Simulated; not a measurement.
# LaCoO3 (Pm-3m): Grüneisen parameters

Does LaCoO3 (Pm-3m) expand much on heating, by its phonons?

Program: an electronic-structure code. Level of theory: DFT PBEsol, scalar-relativistic, plane waves, PAW; PAW set soft_1. Results are calculated unless marked as measured.

## (1) The starting structure

Symmetry: Pm-3m, No. 221, cubic system. Conventional cell: a = 3.763 Å, b = 3.763 Å, c = 3.763 Å, α = 90.00°, β = 90.00°, γ = 90.00°. Nearest to La lie 12 O at 2.66 Å. Nearest to Co lie 6 O at 1.88 Å. Nearest to O lie 2 Co at 1.88 Å and 4 La at 2.66 Å. Farther neighbours and most contacts between anions are not listed.

Coordinates:

```cif
data_structure
_symmetry_space_group_name_H-M 'P 1'
_symmetry_Int_Tables_number 1
_cell_length_a 3.7631
_cell_length_b 3.7631
_cell_length_c 3.7631
_cell_angle_alpha 90.000
_cell_angle_beta 90.000
_cell_angle_gamma 90.000
_cell_volume 53.29
loop_
_atom_site_label
_atom_site_type_symbol
_atom_site_fract_x
_atom_site_fract_y
_atom_site_fract_z
_atom_site_occupancy
La1 La 0.00000 0.00000 0.00000 1
Co2 Co 0.50000 0.50000 0.50000 1
O3 O 0.50000 0.50000 0.00000 1
O4 O 0.00000 0.50000 0.50000 1
O5 O 0.50000 0.00000 0.50000 1
```

## (2) The dispersion

The cell comes from relaxations at this level that are not shown. Stability and thermal properties need the whole zone. Linear response on a 2×2×2 q mesh gives force constants as far as a supercell of that size would.

Input file input.yaml:

```yaml
crystal:
  lattice:
    - [3.7631097361, 0.0, 0.0]
    - [0.0, 3.7631097361, 0.0]
    - [0.0, 0.0, 3.7631097361]
  atoms:
    - { symbol: La, position: [0.0, 0.0, 0.0] }
    - { symbol: Co, position: [0.5, 0.5, 0.5] }
    - { symbol: O, position: [0.5, 0.5, 0.0] }
    - { symbol: O, position: [0.0, 0.5, 0.5] }
    - { symbol: O, position: [0.5, 0.0, 0.5] }
kpoints:
  mp_grid: { grid: [12, 12, 12] }
hamiltonian:
  xc: pbesol
  pseudopotentials: { kind: paw, paw: { folder: soft_1 }, xc_functional: pbe }
scf:
  occupations: { method: methfessel_paxton, width: 0.2 }
output:
  eigenvalues: true
phonons:
  method: dfpt
  qmesh: [2, 2, 2]
  temperatures: { t_max: 1000, t_step: 50 }
  qpath:
    path:
      - [[0.0, 0.0, 0.0], [0.0, 0.5, 0.0], [0.5, 0.5, 0.0], [0.0, 0.0, 0.0], [0.5, 0.5, 0.5], [0.0, 0.5, 0.0]]
      - [[0.5, 0.5, 0.5], [0.5, 0.5, 0.0]]
    npoints: 10
```

Command:

```bash
$ dft run input.yaml --threads 4 --pin off --max-ram 10240MiB --backend cpu --events-out ev --progress --plain --runs-dir out
```

Numbers of over 12 decimals in the logs are rounded to 6 here.

Output:

```text
Engine: dft, x86_64-unknown-linux-gnu
Pseudopotentials: kind: paw
Pseudopotential: La, paw, valence charge 11, recommended cutoff 420 eV (normal), soft_1/La.paw
Pseudopotential: Co, paw, valence charge 17, recommended cutoff 420 eV (normal), soft_1/Co.paw
Pseudopotential: O, paw, valence charge 6, recommended cutoff 420 eV (normal), soft_1/O.paw
Functional definition: PBEsol
  exchange = pbesol_x
  correlation = pbesol_c
Crystal: 5 atoms, lattice volume = 53.289 Å³
Basis set: ecut = 420 eV, 1021 PW (Γ), exchange–correlation on 54×54×54 points (8 copies of the dense FFT grid, shifted against one another)
Bands: 28, of which v1, the nominal top of the filled ones, is band 23 counted from 1 (22 counted from 0)
Symmetry: 48 space group operations
k-points: 84 of 1728
Non-local potential: La, projectors of the file, l = 0: 3, l = 1: 2, l = 2: 2, l = 3: 3
Non-local potential: Co, projectors of the file, l = 0: 3, l = 1: 2, l = 2: 3, l = 3: 1
Non-local potential: O, projectors of the file, l = 0: 2, l = 1: 2, l = 2: 1
PAW form: soft (Blöchl's): semilocal exchange-correlation on the pseudo side does not see the compensation charge
PAW frozen core: La, regenerated for the run's functional, and the local potential with it (the file was generated under x = pbe(κ = 0.804, μ = 0.219515), c = pbe(β = 0.066725))
PAW frozen core: Co, regenerated for the run's functional, and the local potential with it (the file was generated under x = pbe(κ = 0.804, μ = 0.219515), c = pbe(β = 0.066725))
PAW frozen core: O, regenerated for the run's functional, and the local potential with it (the file was generated under x = pbe(κ = 0.804, μ = 0.219515), c = pbe(β = 0.066725))
PAW one-centre angular grid: La, 590 points (default); XC on 64 Gauss nodes
PAW one-centre angular grid: Co, 590 points (default); XC on 64 Gauss nodes
PAW one-centre angular grid: O, 110 points (default); XC on 64 Gauss nodes
Initial density: superposition of atomic densities (chi_scale 0.1, normalization cell, long waves kept (reshape's long-wave potential 0.00 eV rms))
Initial wavefunctions: pseudopotential atomic-orbital guess
Functional: x = pbesol(κ = 0.804, μ = 0.123457), c = pbesol(β = 0.046)
SCF iter   1: F=—  HF=-12942.210798 eV  |F-HF|=—  |Δ(HF+E_count)|=         —  Δρ=1.90e-1  dr2=1.41e1  ethr=3.10e-3  ⟨swp⟩=4.2  Hψ=8442  notcnv=0
preconditioner: auto → Kerker (q_TF=auto, 2.662 Å⁻¹)  [metal: Δε(μ)=0.005 eV  Ē_g=9.593 eV  σ=0.200 eV  W_gap=0.02  n_scr=18 (ndim 8)  ℏωp=30.5 eV  f_vac=0.000  D(μ)=5.33/eV (n_scr^D=80)]
SCF iter   2: F=—  HF=-12941.083963 eV  |F-HF|=—  |Δ(HF+E_count)|=    1.13e0  S|Δr|=    0.00e0  Δρ=9.10e-2  dr2=3.36e0  ethr=3.10e-3  ⟨swp⟩=2.2  Hψ=4429  notcnv=0  defer=28
SCF iter   3: F=—  HF=-12940.751218 eV  |F-HF|=—  |Δ(HF+E_count)|=   3.33e-1  S|Δr|=    0.00e0  Δρ=1.91e-2  dr2=2.17e-1  ethr=3.10e-3  ⟨swp⟩=2.3  Hψ=3403  notcnv=0  defer=26
SCF iter   4: F=—  HF=-12940.725481 eV  |F-HF|=—  |Δ(HF+E_count)|=   2.57e-2  S|Δr|=    0.00e0  Δρ=5.42e-3  dr2=2.24e-2  ethr=4.72e-4  ⟨swp⟩=2.0  Hψ=3097  notcnv=0  defer=22
SCF iter   5: F=—  HF=-12940.723338 eV  |F-HF|=—  |Δ(HF+E_count)|=   2.14e-3  S|Δr|=    0.00e0  Δρ=2.75e-3  dr2=1.94e-3  ethr=4.87e-5  ⟨swp⟩=2.7  Hψ=4002  notcnv=0  defer=24
SCF iter   6: F=—  HF=-12940.722666 eV  |F-HF|=—  |Δ(HF+E_count)|=   6.72e-4  S|Δr|=    0.00e0  Δρ=6.34e-4  dr2=2.71e-4  ethr=4.22e-6  ⟨swp⟩=2.0  Hψ=4273  notcnv=0  defer=25
SCF iter   7: F=—  HF=-12940.722630 eV  |F-HF|=—  |Δ(HF+E_count)|=   3.60e-5  S|Δr|=    0.00e0  Δρ=1.82e-4  dr2=3.78e-5  ethr=5.88e-7  ⟨swp⟩=2.0  Hψ=3165  notcnv=0  defer=25
SCF iter   8: F=—  HF=-12940.722626 eV  |F-HF|=—  |Δ(HF+E_count)|=   4.32e-6  S|Δr|=    0.00e0  Δρ=4.74e-5  dr2=1.17e-6  ethr=8.23e-8  ⟨swp⟩=2.1  Hψ=3469  notcnv=0  defer=24
SCF iter   9: F=—  HF=-12940.722625 eV  |F-HF|=—  |Δ(HF+E_count)|=   9.34e-7  S|Δr|=    0.00e0  Δρ=1.07e-5  dr2=3.78e-8  ethr=2.55e-9  ⟨swp⟩=2.0  Hψ=3783  notcnv=0  defer=22
SCF iter  10: F=—  HF=-12940.722625 eV  |F-HF|=—  |Δ(HF+E_count)|=   2.22e-9  S|Δr|=    0.00e0  Δρ=1.65e-6  dr2=1.63e-9  ethr=8.22e-11  ⟨swp⟩=2.1  Hψ=3916  notcnv=0  defer=22
SCF iter  11: F=—  HF=-12940.722625 eV  |F-HF|=—  |Δ(HF+E_count)|=  2.64e-10  S|Δr|=    0.00e0  Δρ=3.96e-7  dr2=6.25e-11  ethr=3.55e-12  ⟨swp⟩=2.0  Hψ=3717  notcnv=0  defer=22
SCF iter  12: F=-12940.722625 eV  HF=-12940.722625 eV  |F-HF|=3.64e-12  |Δ(HF+E_count)|=  9.09e-12  S|Δr|=    0.00e0  Δρ=5.03e-8  dr2=1.25e-12  ethr=1.00e-12  ⟨swp⟩=7.9  Hψ=11698  notcnv=0
the search or the solves at the SCF's close seem to have found levels that the self-consistency loop had missed (the run counts 1). By its estimate they hold under 1e-12 electrons; where the run keeps them, the occupations were computed again with them
SCF 1 converged in 12 iterations: F = -12940.722625 eV  dr2 = 1.25e-12
  greatest PAW one-centre occupation: 1.000 electrons in one spin orbital (limit 2), on the Co atom at site 1 (counted from 0), in its partial waves of l = 1
Initial density: read from a saved state, or passed on in memory by an earlier SCF of this step, an earlier step, the calling program or the single point that the run made first
iter 1 solved again at ethr=4.49e-8 eV; its pass at ethr=3.10e-3 eV (dr2=2.07e-5 eV) is discarded
SCF iter   1: F=—  HF=-12940.722625 eV  |F-HF|=—  |Δ(HF+E_count)|=         —  Δρ=6.22e-7  dr2=1.55e-10  ethr=4.49e-8  ⟨swp⟩=3.4  Hψ=15629  notcnv=0
eigensolver tolerance schedule: the retry pair's looser diagonalisation over-reported the residual by 133585.09 of it (diagonalisation noise at an unbounded share of the residual, at the tolerance the schedule requests for it); recorded, not acted on — ethr = c·dr2/N_el stays at c = 1.0e-1
preconditioner: auto → Kerker (q_TF=auto, 2.662 Å⁻¹)  [metal: Δε(μ)=0.023 eV  Ē_g=10.454 eV  σ=0.200 eV  W_gap=0.10  n_scr=18 (ndim 8)  ℏωp=30.5 eV  f_vac=0.000  D(μ)=4.33/eV (n_scr^D=56)]
SCF iter   2: F=—  HF=-12940.722625 eV  |F-HF|=—  |Δ(HF+E_count)|=   4.33e-7  S|Δr|=    0.00e0  Δρ=3.76e-7  dr2=4.49e-11  ethr=1.00e-12  ⟨swp⟩=3.8  Hψ=6771  notcnv=0
SCF iter   3: F=—  HF=-12940.722625 eV  |F-HF|=—  |Δ(HF+E_count)|=  3.64e-12  S|Δr|=    0.00e0  Δρ=2.16e-7  dr2=1.49e-11  ethr=1.00e-12  ⟨swp⟩=1.0  Hψ=2352  notcnv=0
SCF iter   4: F=-12940.722625 eV  HF=-12940.722625 eV  |F-HF|=1.82e-12  |Δ(HF+E_count)|=  3.64e-12  S|Δr|=    0.00e0  Δρ=8.57e-8  dr2=2.48e-12  ethr=1.00e-12  ⟨swp⟩=2.9  Hψ=5590  notcnv=0
SCF 2 converged in 4 iterations: F = -12940.722625 eV  dr2 = 2.48e-12
phonons: the bands overlap, so this run is a metal and interpolates without the dipole-dipole term. If the crystal is really an insulator or semiconductor, its LO-TO splitting is missing
NSCF: frozen V_eff on 84 k-points
NSCF: frozen V_eff on 343 k-points
DFPT response loops at q = (0, 0, 0) (fractional): preconditioner auto → Kerker (q_TF=auto, 2.662 Å⁻¹) (partly filled bands, converged f_vac=0.000); β = 1.00, the filter's whole step (`scf.mixing.beta` (0.50) is not read by the response loops under this deck's `scf.mixing.preconditioner`; to damp them name `kerker` or `kerker_dos`, under which they read `scf.mixing.beta`, and type it under 1.00, their step now; both keys bind the ground state too); Broyden in place of MSR1
NSCF: frozen V_eff on 686 k-points
DFPT response loops at q = (0, 0, -0.5) (fractional): mixed as the last ones told, above
NSCF: frozen V_eff on 686 k-points
DFPT response loops at q = (0, -0.5, -0.5) (fractional): mixed as the last ones told, above
NSCF: frozen V_eff on 686 k-points
DFPT response loops at q = (-0.5, -0.5, -0.5) (fractional): mixed as the last ones told, above
SCF converged after 12 iterations
Stability not checked: this state was not tested for a lower state beside it, because cold or Methfessel-Paxton smearing, or corrected tetrahedra, fill the levels in a way that the test cannot read (fill_not_monotonic; see scf.lower_state_search)
Free energy (F): -12940.722625 eV
Harris-Foulkes:  -12940.722625 eV  (|F-HF|=3.64e-12)
Internal energy: -12940.732787 eV  (E = F + TS)
E sigma→0 (E₀):  -12940.725165 eV
Entropy (-TS):   0.010162 eV (2.032 meV/atom)
Fermi energy:    14.502668 eV
Step filling:    the computed levels leave a gap of 0.0133 eV = 0.1 smearing widths at the electron count; against every level under it full and every level over it empty, smearing changes F+E_penalty+E_count by +4.749 meV and its σ→0 estimate by +2.209 meV
--- Per-component energies (eV) ---
  E_band       = -219.725408
  E_kinetic    = 984.732343
  E_local      = -4694.203628  (includes V_loc(G=0)·N_el)
  E_nonlocal   = 683.701651
  E_hartree    = 2049.060317
  E_xc         = -447.742642
  E_vxc        = -538.231796  (∫ρ·V_xc dr)
  E_paw        = -7336.536194  (= ΣΔE_a)
  E_vpaw       = -753.846771  (= ΣTr[D̂ρ^β])
  E_aug_tail   = 0.002207  (compensation charges beyond the density's cutoff)
  E_ewald      = -4180.210161
  E_core_change = 0.463320  (= ΣΔE_core)
  E_smearing   = 0.010162  (= −TS)
  E_closure    = -0.000000  (closes the sum)
  Σ components = -12940.722625   (vs F -12940.722625, Δ=0.00e0)
--- Band table (eV; the first three rows and the last of 84) ---
  k-point 0: bands = [... 19 lower, 12.6496, 12.8774, 12.8774, 12.8774, 13.9334, 13.9334, 16.7153, 16.7153, ... 1 higher]
  k-point 1: bands = [... 19 lower, 12.5826, 12.6537, 13.0712, 13.0712, 13.9367, 14.2574, 16.8277, 16.8629, ... 1 higher]
  k-point 2: bands = [... 19 lower, 12.4514, 12.6650, 13.4406, 13.4406, 13.9435, 14.7993, 17.1126, 17.2299, ... 1 higher]
  k-point 83: bands = [... 19 lower, 12.9145, 14.7908, 14.7908, 14.7908, 17.8713, 17.8713, 17.8713, 18.0739, ... 1 higher]
--- Phonons (Γ-DFPT): 4 representative perturbations + reference (Σ response iterations 15) ---
  ASR residual: 3.873e-5 → 0.000e0 eV/Å²; symmetrization residual: 3.700e-6 eV/Å²
  ASR residual per site (eV/Å²): 1.67e-5 3.87e-5 1.58e-5 1.58e-5 1.58e-5
  Γ frequencies (cm⁻¹): 0.00 0.00 0.00 43.33 43.33 43.33 126.31 126.31 126.31 185.12 185.12 185.12 577.49 577.49 577.49
--- Phonons (arbitrary-q DFPT): 4 irreducible q on the 2×2×2 mesh ---
  q = [0.0000, 0.0000, 0.0000] (star 1, of the zone-centre solve; hermiticity 4.39e-7, symmetrization 1.12e-12): -0.00 -0.00 0.00 43.33 43.33 43.33 126.31 126.31 126.31 185.12 185.12 185.12 577.49 577.49 577.49
  q = [0.0000, 0.0000, -0.5000] (star 3, 9 solved perturbations in 2646 linear systems a pass and spin channel, the states on 343 of 1728 k-point pairs; hermiticity 3.27e-7, symmetrization 1.40e-12): 86.43 86.43 131.19 131.19 152.89 152.89 167.49 177.04 214.56 214.56 277.06 353.29 571.60 571.60 656.23
  q = [0.0000, -0.5000, -0.5000] (star 3, 9 solved perturbations in 2646 linear systems a pass and spin channel, the states on 343 of 1728 k-point pairs; hermiticity 3.58e-7, symmetrization 1.07e-13): -196.57 67.46 67.46 80.99 178.68 178.68 201.47 201.47 255.74 329.18 329.18 382.40 563.49 632.09 683.98
  q = [-0.5000, -0.5000, -0.5000] (star 1, 4 solved perturbations in 931 linear systems a pass and spin channel, the states on 343 of 1728 k-point pairs; hermiticity 9.49e-8, symmetrization 1.76e-13): -222.95 -222.95 -222.95 115.31 115.31 115.31 294.02 294.02 294.02 359.27 359.27 359.27 627.26 627.26 710.48
  sum rule: each row above includes the acoustic sum rule's correction from the zone centre's row sums; it moved no ω² by more than (0.52 cm⁻¹)²
  mesh force constants: q→R imaginary residual 1.13e-17; ASR residual 3.873e-5 → 0.000e0 eV/Å²; symmetrization residual 1.421e-14 eV/Å²
  interpolated dispersion: 62 rows × 15 modes
  density of states and harmonic sums: on the 16×16×16 q-mesh, interpolated from the force constants of a 2×2×2 supercell (no non-analytic term)
  largest difference from the sums on the solved wave vectors: F 8.32e-2 eV, S 1.14e-4 and C_V 3.83e-5 eV/K
  zero-point energy: 0.242902 eV/cell   skipped modes (ω ≤ 0): 244, of them read as no rigid motion or as one in doubt: 241 (1.480e0 modes/cell left out, lowest -222.95 cm⁻¹)   left out of the sums: 9.87e-2 of the cell's modes: C_V's classical limit lies that fraction below 3 k_B per atom; for a crystal, a wire or a layer, F and S can be off by more, and a phonons.interpolated_qmesh denser along its periods is the remedy for the sampling
```

The job ended after 9.3 min (4 threads of Intel Xeon Platinum 8259CL at 2.50GHz (Skylake/Cascade Lake), shared host; peak memory 1.9 GiB; 35 min of CPU time).

This run has no spin polarisation, although Co can carry a moment.

This step gave:

* volume per atom: 10.66 Å³
* gap on the k-mesh: 0 eV
* sum-rule residual before enforcement: 3.87e-5 eV/Å²
* lowest frequency on the path: -223.0 cm⁻¹
* point group: m-3m
* highest frequency on the path or at a solved wavevector: 710.5 cm⁻¹
* highest optical mode at the zone centre (no LO-TO term): 577.5 cm⁻¹
* lowest optical zone-centre mode: 43.33 cm⁻¹
* lowest mode on the q mesh (acoustic modes at Γ apart): -222.9 cm⁻¹

Frequencies (cm⁻¹) solved at each irreducible wavevector; negative means imaginary. Frequencies by wavevector, by row:

| q in reciprocal lattice units | star | mode 1 | mode 2 | mode 3 | mode 4 | mode 13 | mode 14 | mode 15 |
| --- | --- | --- | --- | --- | --- | --- | --- | --- |
| 0 0 0 | 1 | 0 | 0 | 0 | 43.3 | 577.5 | 577.5 | 577.5 |
| 0 0 -0.5 | 3 | 86.4 | 86.4 | 131.2 | 131.2 | 571.6 | 571.6 | 656.2 |
| 0 -0.5 -0.5 | 3 | -196.6 | 67.5 | 67.5 | 81 | 563.5 | 632.1 | 684 |
| -0.5 -0.5 -0.5 | 1 | -222.9 | -222.9 | -222.9 | 115.3 | 627.3 | 627.3 | 710.5 |

Symmetry leaves 4 wavevectors to solve. The lowest mode among them, the acoustic zeros apart, lies at q = (-0.5, -0.5, -0.5) and is imaginary, 222.9i cm⁻¹, so the energy falls along it.

## (3) Relaxing at another volume, volume ratio 0.97

The volume is scaled by 0.97 and held; symmetry leaves nothing to relax, so this is a single point. The modes can then be followed against volume.

input.yaml, the sections that differ from step 2:

```yaml
crystal:
  lattice:
    - [3.7250959276, 0.0, 0.0]
    - [0.0, 3.7250959276, 0.0]
    - [0.0, 0.0, 3.7250959276]
  atoms:
    - { symbol: La, position: [0.0, 0.0, 0.0] }
    - { symbol: Co, position: [0.5, 0.5, 0.5] }
    - { symbol: O, position: [0.5, 0.5, 0.0] }
    - { symbol: O, position: [0.0, 0.5, 0.5] }
    - { symbol: O, position: [0.5, 0.0, 0.5] }
output:
  forces: true
  stress: true
  eigenvalues: true
  write_density: true
  write_potential: true
  elf: true
  volumetric_format: npy
# kpoints, hamiltonian, scf: as in step 2
# phonons: removed
```

Output:

```text
[...]
Crystal: 5 atoms, lattice volume = 51.691 Å³
Basis set: ecut = 420 eV, 1021 PW (Γ), exchange–correlation on 50×50×50 points (8 copies of the dense FFT grid, shifted against one another)
Bands: 28, of which v1, the nominal top of the filled ones, is band 23 counted from 1 (22 counted from 0)
Symmetry: 48 space group operations
[...]
k-points: 84 of 1728
[...]
k-point 0: bands = [... 19 lower, 13.1524, 13.4284, 13.4284, 13.4284, 14.5344, 14.5344, 17.3048, 17.3048, ... 1 higher]
  k-point 1: bands = [... 19 lower, 13.1024, 13.1568, 13.6107, 13.6107, 14.5388, 14.8687, 17.4238, 17.4598, ... 1 higher]
  k-point 2: bands = [... 19 lower, 12.9735, 13.1687, 13.9874, 13.9874, 14.5476, 15.4326, 17.7290, 17.8491, ... 1 higher]
  k-point 83: bands = [... 19 lower, 13.4319, 15.4155, 15.4155, 15.4155, 18.5795, 18.5795, 18.5795, 18.8222, ... 1 higher]
[key lines of the parts left out:]
SCF converged after 9 iterations
Free energy (F): -12940.688368 eV
Fermi energy:    15.109357 eV
P = ⅓ Tr σ = 7.0532 GPa (70.532 kbar)
```

Elapsed: 4.9 s, on 4 threads; peak memory 0.51 GiB.

This step gave:

```
pressure        : 7.053 GPa
volume per atom : 10.34 Å³
```

ELF in the ac plane at fractional y = 0.500, with atoms of Co and O within 0.2 Å of it. It is the smooth field of the valence electrons, not physical close to the nuclei.

Ten even steps from '_' (0.03) to '@' (0.82), each cell a mean:
```
______==%%@@%%**%%@@%%--____
______::++%%@@@@@@%%++..____
++==..__..--==++==--..__::==
@@%%++................::**%%
@@@@%%--..--======::..++%%@@
**%%@@==..--##%%**::..**@@##
==##@@==..--##%%**::..**@@**
%%@@%%--..--++++==::..++@@@@
@@@@**::..::::..::....--##@@
**++::__..::------::....--++
::..__..==##%%%%%%**--____..
______==%%@@%%##%%@@##::____
____..++@@@@**==##@@%%==____
```
Columns run along a (3.7 Å), rows up along c (3.7 Å). Atoms in or near the plane, at fractional coordinates: Co at (0.50, 0.50), O at (0.50, 0.00), O at (0.00, 0.50).

Electrostatic potential energy in the ac plane at fractional y = 0.500, with atoms of Co and O within 0.2 Å of it. With pseudopotentials it is smooth inside the atoms' cores, unlike the true potential.

Ten even steps from '_' (-33 eV) to '@' (18 eV), each cell a mean:
```
@@@@@@@@@@==....::++@@@@@@@@
@@@@@@@@@@##==--++%%@@@@@@@@
@@@@@@@@@@@@%%##%%@@@@@@@@@@
%%@@@@@@%%##====++##@@@@@@%%
--==##%%**::____..--##%%**==
__..==##==________..++##--..
__..==##==________..++##--..
::--**%%**::______::**%%++--
**##@@@@%%++--::--**%%@@@@##
@@@@@@@@@@%%####%%@@@@@@@@@@
@@@@@@@@@@%%**++**@@@@@@@@@@
@@@@@@@@@@++::..::**@@@@@@@@
@@@@@@@@%%--..__..==@@@@@@@@
```
Columns run along a (3.7 Å; values clipped at the 3rd and 97th percentile), rows up along c (3.7 Å). Atoms in or near the plane, at fractional coordinates: Co at (0.50, 0.50), O at (0.50, 0.00), O at (0.00, 0.50).

Valence density in the ac plane at fractional y = 0.500, with atoms of Co and O within 0.2 Å of it. It is the smooth field of the valence electrons, not physical close to the nuclei.

Ten steps, logarithmic in the rise over the least value, from '0' (0 e/Å³) to '9' (38 e/Å³), each cell a mean:
```
00002456531000
00001244321000
10000122210000
22101223211112
44212466531134
65322689852245
65422699852245
54312477642234
32111234321123
11000122210001
00001233321000
00002355431000
00012466542000
```
Columns run along a (3.7 Å), rows up along c (3.7 Å). Atoms in or near the plane, at fractional coordinates: Co at (0.50, 0.50), O at (0.50, 0.00), O at (0.00, 0.50).

(Continued in part 2 of 2.)

[Logs are printed without paths, hosts, clocks, repeated set-up lines and the standing remarks that a program may print on its own settings, such as how far it seeks lower states.]

[Hosts, paths, dates, database ids (printed as entryN), source tags and the programs' standing remarks are cut or masked in the printed files.]
